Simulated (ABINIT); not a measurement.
## Excitons of TlBiSe2 (R-3m): kernels and approximations

Aim: the absorption spectrum of TlBiSe2 (R-3m) with electron-hole interaction, and what each part of the kernel does.

Method: PBEsol and many-body steps on it, plane waves, in ABINIT 10.8.3.

### 1. The structure

Symmetry: R-3m, No. 166, trigonal system. The conventional cell has a = 4.282 Å, b = 4.282 Å, c = 22.755 Å, α = 90.00°, β = 90.00°, γ = 120.00°. Tl has 6 Se at 3.28 Å nearest. Nearest to Bi lie 6 Se at 2.97 Å. Nearest to Se lie 3 Bi at 2.97 Å and 3 Tl at 3.28 Å. Farther neighbours and most contacts between anions are not listed.

The cell and positions are those that the Materials Project relaxed with its own functionals (PBE, PBE+U or r2SCAN), kept fixed. Spin-orbit coupling is left out unless a step names it.

### 2. Empty states on the mesh, 4×4×4 mesh, 102 bands

This step: ABINIT 10.8.3; DFT, PBEsol, plane waves, norm-conserving pseudopotentials.

The sums over transitions need many empty states on a uniform mesh; this step solves for them.

Input file run.abi:

```
acell 3*1.0 Angstrom
rprim 
  2.141164201300 1.236201728000 7.584980690000
  -2.141164201300 1.236201728000 7.584980690000
  0.000000000000 -2.472403456000 7.584980690000
ntypat 3
znucl 81 83 34
natom 4
typat 1 2 3 3
xred 
  0.500000000000 0.500000000000 0.500000000000
  0.000000000000 0.000000000000 0.000000000000
  0.738803630000 0.738803630000 0.738803630000
  0.261196370000 0.261196370000 0.261196370000
pp_dirpath "pseudos"
pseudos "Tl.upf, Bi.upf, Se.upf"
ecut 48
ngkpt 4 4 4
nshiftk 1
shiftk 0 0 0
kptopt 1
chksymbreak 0
iscf -2
irdden 1
istwfk *1
nband 102
nbdbuf 8
tolwfr 1e-09
nstep 60
prtvol 0
indata_prefix "in"
outdata_prefix "out"
tmpdata_prefix "tmp"
```

Command:

```bash
> OMP_NUM_THREADS=1 mpirun -n 4 abinit run.abi > log
```

Numbers of over 12 decimals in the logs are rounded to 6 here.

The log of the run:

```text
.Version 10.8.3 of ABINIT. v10.8.2 released Aug 2026.

 Symmetries : space group R-3 m (#166); Bravais hR (rhombohedral)
[... echo of the input left out ...]
== DATASET  1 ==================================================================
-   mpi_nproc: 4, omp_nthreads: 1 (-1 if OMP is not activated)

--- !DatasetInfo
iteration_state: {dtset: 1, }
dimensions: {natom: 4, nkpt: 13, mband: 102, nsppol: 1, nspinor: 1, nspden: 1, mpw: 12963, }
cutoff_energies: {ecut:  48.0, pawecutdg:  -1.0, }
[...]
1.02389    1.02530    1.09267    1.09267    1.09489    1.10280    1.11485    1.11485
   1.14806    1.14806    1.17659    1.17659    1.20176    1.22039    1.22090    1.25341
   1.25341    1.25431    1.31526    1.31529    1.35425    1.35665
 prteigrs : prtvol=0 or 1, do not print more k-points.

== END DATASET(S) ==============================================================
================================================================================

 -outvars: echo values of variables after computation  --------
            nband         102
             nkpt          13
          spgroup         166
 [... the other variables as echoed above ...]

 Calculation completed.
```

The job ended after 4.5 min (4 MPI ranks of Arm Neoverse V1, shared host; peak memory 0.95 GiB; 18 min of CPU time).

This step gave:

```yaml
gap: 0.1415 eV
k_of_the_valence_top: 0, 0, 0
k_of_the_conduction_bottom: 0, 0, 0
least_direct_gap: 0.1415 eV
k_points_computed: 13
lowest_point_of_the_top_converged_band_above_the_valence_top: 25.11 eV
```

On this mesh the gap is 0.141 eV.

The density comes from a self-consistent run that is not shown.

### 3. Screening, 4×4×4 mesh, 94 bands, screening to 81.6 eV

The RPA dielectric matrix is built and inverted for each q.

This step: RPA screening on PBEsol, plane waves, norm-conserving pseudopotentials.

run.abi: that of step 2 with these lines changed.

```diff
@@ -22,10 +22,11 @@
 chksymbreak 0
-iscf -2
-irdden 1
 istwfk *1
-nband 102
-nbdbuf 8
-tolwfr 1e-09
-nstep 60
-prtvol 0
+occopt 1
+irdwfk 1
+optdriver 3
+nband 94
+ecuteps 3
+inclvkb 2
+awtr 1
+symchi 1
 indata_prefix "in"
```

The log of the run:

```text
.Version 10.8.3 of ABINIT. v10.8.2 released Aug 2026.

 Symmetries : space group R-3 m (#166); Bravais hR (rhombohedral)
[... echo of the input left out ...]
== DATASET  1 ==================================================================
-   mpi_nproc: 4, omp_nthreads: 1 (-1 if OMP is not activated)

--- !DatasetInfo
iteration_state: {dtset: 1, }
dimensions: {natom: 4, nkpt: 13, mband: 94, nsppol: 1, nspinor: 1, nspden: 1, mpw: 12963, }
cutoff_energies: {ecut:  48.0, pawecutdg:  -1.0, }
[...]
--------------------------------------------------------------------------------
[... chi0 elements left out ...]
 For q-point:  0.000010 0.000020 0.000030
  dielectric constant =  86.4692
  dielectric constant without local fields =  96.0772

  Average fulfillment of the sum rule on Im[epsilon] for q-point    1 :     26.87  [%]
[... wings left out ...]
  q-point number  2        q = ( 0.250000, 0.000000, 0.000000) [r.l.u.]
--------------------------------------------------------------------------------
[... chi0 elements left out ...]
  Average fulfillment of the sum rule on Im[epsilon] for q-point    2 :     32.13  [%]

 [... 11 further q-points ...]
```

Wall time 15 min (4 MPI ranks); peak memory 11 GiB; 62 min of CPU time.

This step gave:

```
ε∞ with local fields, on this mesh, along the program's q direction : 86.47
the same without local fields                                       : 96.08
plasma frequency                                                    : 32.45 eV
plane waves in the screening matrix                                 : 209
```

Local fields lower ε∞ by 10 %.

### 4. Self-energy, 4×4×4 mesh, 94 bands, screening to 81.6 eV

The self-energy is evaluated for the states that the input lists, and the levels follow from it, in one-shot runs by the linearised quasiparticle equation.

This step: G0W0 on PBEsol, plane waves, norm-conserving pseudopotentials.

run.abi: that of step 3 with these lines changed.

```diff
@@ -25,8 +25,15 @@
 irdwfk 1
-optdriver 3
+optdriver 4
 nband 94
+gwcalctyp 0
+ecutsigx 48
+symsigma 1
+nkptgw 1
+kptgw 
+  0.0000000000 0.0000000000 0.0000000000
+bdgw 
+  44 49
 ecuteps 3
-inclvkb 2
-awtr 1
-symchi 1
+irdscr 1
+ppmodel 1
 indata_prefix "in"
```

The log of the run:

```text
.Version 10.8.3 of ABINIT. v10.8.2 released Aug 2026.

 Symmetries : space group R-3 m (#166); Bravais hR (rhombohedral)
[... echo of the input left out ...]
== DATASET  1 ==================================================================
-   mpi_nproc: 4, omp_nthreads: 1 (-1 if OMP is not activated)

--- !DatasetInfo
iteration_state: {dtset: 1, }
dimensions: {natom: 4, nkpt: 13, mband: 94, nsppol: 1, nspinor: 1, nspden: 1, mpw: 12963, }
cutoff_energies: {ecut:  48.0, pawecutdg:  -1.0, }
[...]
47   6.417 -11.282  -8.402  -2.280   0.805  -0.242 -10.799   0.483   6.900
       48   7.923 -12.157  -8.609  -2.642   0.799  -0.251 -11.433   0.724   8.647
       49   7.923 -12.157  -8.609  -2.642   0.799  -0.251 -11.433   0.724   8.647

== END DATASET(S) ==============================================================
================================================================================

 -outvars: echo values of variables after computation  --------
           etotal      0.0000000000E+00
            nband          94
             nkpt          13
          spgroup         166
 [... the other variables as echoed above ...]

 Calculation completed.
```

It took 31 s on 4 MPI ranks; peak memory 11 GiB; 2 min of CPU time.

Numbers from this step:

- G0W0 gap on the points computed: 0.08700 eV
- starting gap on the mesh: 0.1415 eV
- k of the valence top: 0, 0, 0
- k of the conduction bottom: 0, 0, 0
- least direct G0W0 gap on the computed points: 0.08700 eV

The gap on the mesh goes from 0.14 eV to 0.09 eV, a correction of −0.05 eV.

The gap opens by -0.054 eV; the next steps shift the empty bands rigidly by -0.054 eV.

### 5. Excitons

Light makes an electron and a hole together. The Bethe-Salpeter equation adds their screened attraction and their exchange, in a window of bands around the gap.

This step: Bethe-Salpeter equation on PBEsol with a scissors shift, plane waves, norm-conserving pseudopotentials.

run.abi: that of step 4 with these lines changed.

```diff
@@ -25,15 +25,17 @@
 irdwfk 1
-optdriver 4
-nband 94
-gwcalctyp 0
-ecutsigx 48
-symsigma 1
-nkptgw 1
-kptgw 
-  0.0000000000 0.0000000000 0.0000000000
-bdgw 
-  44 49
+optdriver 99
+bs_calctype 1
+mbpt_sciss -0.054 eV
+bs_loband 41
+nband 52
+bs_exchange_term 1
+bs_coulomb_term 11
+bs_coupling 0
+bs_algorithm 1
+bs_freq_mesh 0 6 0.05 eV
+zcut 0.15 eV
 ecuteps 3
+ecutwfn 24
+inclvkb 2
 irdscr 1
-ppmodel 1
 indata_prefix "in"
```

The log of the run:

```text
.Version 10.8.3 of ABINIT. v10.8.2 released Aug 2026.

 Symmetries : space group R-3 m (#166); Bravais hR (rhombohedral)
[... echo of the input left out ...]
== DATASET  1 ==================================================================
-   mpi_nproc: 4, omp_nthreads: 1 (-1 if OMP is not activated)

--- !DatasetInfo
iteration_state: {dtset: 1, }
dimensions: {natom: 4, nkpt: 13, mband: 52, nsppol: 1, nspinor: 1, nspden: 1, mpw: 4585, }
cutoff_energies: {ecut:  24.0, pawecutdg:  -1.0, }
electrons: {nelect:   9.20000000E+01, charge:   0.00000000E+00, occopt:   1.00000000E+00, tsmear:   1.00000000E-02, }

 Exciton: Calculation of dielectric properties by solving the Bethe-Salpeter equation
 in frequency domain and reciprocal space on a transitions basis set.
 Based on a program developed by L. Reining, V. Olevano, F. Sottile,
 S. Albrecht, and G. Onida. Incorporated in ABINIT by M. Giantomassi.

.Using double precision arithmetic ; gwpc =  8

[... cell and pseudopotentials left out ...]
--------------------------------------------------------------------------------

 ==== K-mesh for the wavefunctions ====
 Number of points in the irreducible wedge :    13
[... list of points left out ...]
 Together with 12 symmetry operations and time-reversal symmetry
 yields    64 points in the full Brillouin Zone.

 ==== Q-mesh for the screening function ====
 Number of points in the irreducible wedge :    13
[... list of points left out ...]
 Together with 12 symmetry operations and time-reversal symmetry
 yields    64 points in the full Brillouin Zone.

 vcoul_init : cutoff-mode = AUXILIARY_FUNCTION
 q-points for optical limit:   1
     1)      0.000010    0.000020    0.000030
 setmesh: FFT mesh size selected  =    45x   45x   45
          total number of points  =        91125

 ==== Fundamental parameters for the solution of the Bethe-Salpeter equation: ====
 Algorithm: Direct diagonalization.
 Dimension of the v, W matrices,  npweps  = 209
 Cutoff for the wavefunctions,    npwwfn  = 4585
 Number of k-points in the IBZ,   nkibz   = 13
 Highest empty band included,     nband   = 52
 === Spin UP ===
 Number of resonant transitions          2304
 Lowest occupied state                   41
 Highest occupied state                  46
 Lowest unoccupied state                 47
 Highest unoccupied state                52
 Minimum frequency [eV]           Emin    =   0.00
 Maximum frequency [eV]           Emax    =   6.00
 Frequency step [eV]              dE      =   0.05
 Lorentzian broadening [eV]       eta     =   0.15
 RPA L0 with KS energies and KS wavefunctions
 Scissors operator energy [eV] =         -0.05
 Local fields effects (v term) included
 Excitonic effects (W term) included
 Full W_GG' included
 W is read from an external SCR file
 Resonant-only calculation (Hermitian case)

 Calculating epsilon_Macro(q-->0,w), along the following directions:
 q = (  1.100872  0.000000  0.000000) [r.l.u.]
 q = (  0.000000  1.100872  0.000000) [r.l.u.]
 q = (  0.000000  0.000000  1.100872) [r.l.u.]
 q = (  0.643975 -0.643975  0.000000) [r.l.u.]
 q = (  0.371799  0.371799 -0.743598) [r.l.u.]
 q = (  2.281253  2.281253  2.281253) [r.l.u.]
 Number of electrons calculated from density =   91.5455; Expected =   92.0000
 average of density, n =  0.112615
 r_s =    1.2846
 omega_plasma =   32.3708 [eV]

. Writing resonant excitonic Hamiltonian on file out_BSR; file size=   0.04 [Gb].
 Direct diagonalization of the resonant excitonic Hamiltonian, Matrix size= 2304
. Using LAPACK sequential version.
 Excitonic eigenvalues in eV up to n=   32
   0.07786   0.55851   0.55852   0.56120   1.17569   1.17791   1.34029   1.34035
   1.57157   1.57172   1.58319   1.58330   1.58724   1.65426   1.66091   1.66150
   1.66324   1.66352   1.67320   1.68688   1.69151   1.69154   1.69945   1.70214
   1.70283   1.70330   1.71239   1.72254   1.78162   1.78338   1.78344   1.89164

 First excitonic eigenvalue=    0.08 [eV]
 Last  excitonic eigenvalue=   13.45 [eV]

 GW  direct gap       0.09  0.00 [eV]
 EXC direct gap       0.08  0.00 [eV]
 EXC binding energy   0.01  0.00 [eV]

 Excitonic eigenvalues up to the GW energy gap [eV]
  1 (  0.08  0.00)

 Macroscopic dielectric function:
 omega [eV] <KS_RPA_nlf>  <GW_RPA_nlf>  <BSE>
   0.0000  49.4348   0.0000  46.8098   0.0000  46.5983   0.0000
   0.0500  47.6471   9.4967  43.1948  10.8625  42.7820  10.6388
   0.1000  41.7515  17.7661  34.5524  16.6116  34.2374  15.6453
   0.1500  32.4519  21.6684  26.5050  15.9749  26.9801  14.5926
   0.2000  24.1226  19.7999  22.3227  12.6003  23.5266  11.4555
   0.2500  19.8642  15.4190  21.1232   9.5898  22.6909   8.8919
   0.3000  18.7868  11.6216  21.3319   7.7508  23.0363   7.4688
   0.3500  19.2077   9.2149  22.0497   7.0015  23.7865   7.0887
   0.4000  20.1538   8.0599  22.8158   7.1897  24.5066   7.6422
   0.4500  21.1418   7.9469  23.2251   8.2325  24.7324   9.0598

 Writing KS-RPA macroscopic dielectric function without local fields to file: out_RPA_NLF_MDF
 Writing GW-RPA macroscopic dielectric function without local fields to file: out_GW_NLF_MDF
 Writing EXC Macroscopic dielectric function to file: out_EXC_MDF

== END DATASET(S) ==============================================================
================================================================================

 -outvars: echo values of variables after computation  --------
           etotal      0.0000000000E+00
            nband          52
             nkpt          13
          spgroup         166
 [... the other variables as echoed above ...]

 Calculation completed.
```

Run time: 18 min. Hardware: 4 MPI ranks; peak memory 4 GiB.

Numbers from this step:

```
direct gap of the transition levels                            : 0.08700 eV
transitions in the window                                      : 2304
first strong exciton (over a fiftieth of the strongest listed) : 0.07786 eV
lowest state                                                   : 0.07786 eV
binding of the lowest state below the direct gap               : 0.009140 eV
Coulomb term of one mesh cell                                  : 0.02394 eV
```

The binding is 0.38 times the screened Coulomb term of one mesh cell (0.02 eV), so it is not shown settled.

The lowest state lies at 0.078 eV, 0.009 eV under the direct gap.

Lines within 3 meV are set at the lowest of them, and the highest group, which the list may cut short, is left out. Lines of the exciton spectrum (strongest = 100):

```
position (eV)  lines merged  oscillator strength, relative
        0.078             1                            100
        0.558             3                             18
        1.176             2                            0.0
        1.340             2                             13
        1.572             2                             10
        1.583             2                             10
        1.587             1                            0.0
        1.654             1                            0.6
```

The ε₂ has structure finer than the step of the table below, so its rows give means over 0.25 eV, whole bins alone (the curve runs from 0 to 5.95 eV). Peaks (eV: height): BSE 0.100: 28.4, 1.700: 27.5, 2.400: 39.7; no electron-hole interaction 0.100: 30.3, 1.700: 25.9, 2.450: 38.4; Kohn-Sham, no shift 0.150: 39.6, 1.750: 26.0, 2.500: 38.4.

Mean over the three Cartesian directions of q; broadening 0.15 eV; transition window only. Limits: finite bands, cutoff and mesh; no spin-orbit coupling; exciton not shown settled in the k mesh. Table of ε₂ by photon energy; means over each step:

```
photon energy (eV)   BSE  no electron-hole interaction  Kohn-Sham, no shift
              0.25  16.3                          17.8                 27.0
              0.50  10.2                          9.84                 11.1
              0.75  6.11                          5.94                 7.68
              1.00  4.54                          3.98                 4.10
              1.25  10.0                          8.03                 6.71
              1.50  19.6                          17.0                 14.7
              1.75  25.5                          23.4                 24.0
              2.00  20.1                          16.8                 17.7
              2.25  30.5                          24.7                 21.1
              2.50  35.5                          37.3                 36.5
              2.75  26.6                          33.0                 34.6
              3.00  15.3                          21.1                 23.7
              3.25  12.0                          17.4                 17.1
              3.50  13.0                          17.9                 18.6
              3.75  8.45                          10.6                 11.8
              4.00  6.93                          7.88                 8.68
              4.25  4.72                          4.23                 4.74
              4.50  3.86                          3.50                 3.53
              4.75  3.78                          3.66                 3.58
              5.00  3.85                          3.68                 3.76
              5.25  3.29                          3.06                 3.26
              5.50  2.08                          2.08                 2.25
              5.75  1.80                          1.83                 1.82
```

(Continued in part 2 of 3.)

[Paths, hosts, dates, memory and timing lines, banners, echoed tables and standing remarks are left out of the program output.]

[Logs are printed without paths, hosts, clocks, repeated set-up lines and the standing remarks that a program may print on its own settings, such as how far it seeks lower states.]

[Runs of the session that timed out or met a known fault of the program may be left out.]

[Hosts, paths, dates, database ids (printed as entryN), source tags and the programs' standing remarks are cut or masked in the printed files.]

[G0W0 gaps are taken among the corrected bands and points alone; a level outside them can change the order at an edge.]

[Where the unnamed code stands beside ABINIT at settings called matched, ABINIT's density can come from a denser mesh and the files from another edition; pairs whose starting gaps differed by over 0.03 eV were left out, so agreement reads better than it is.]
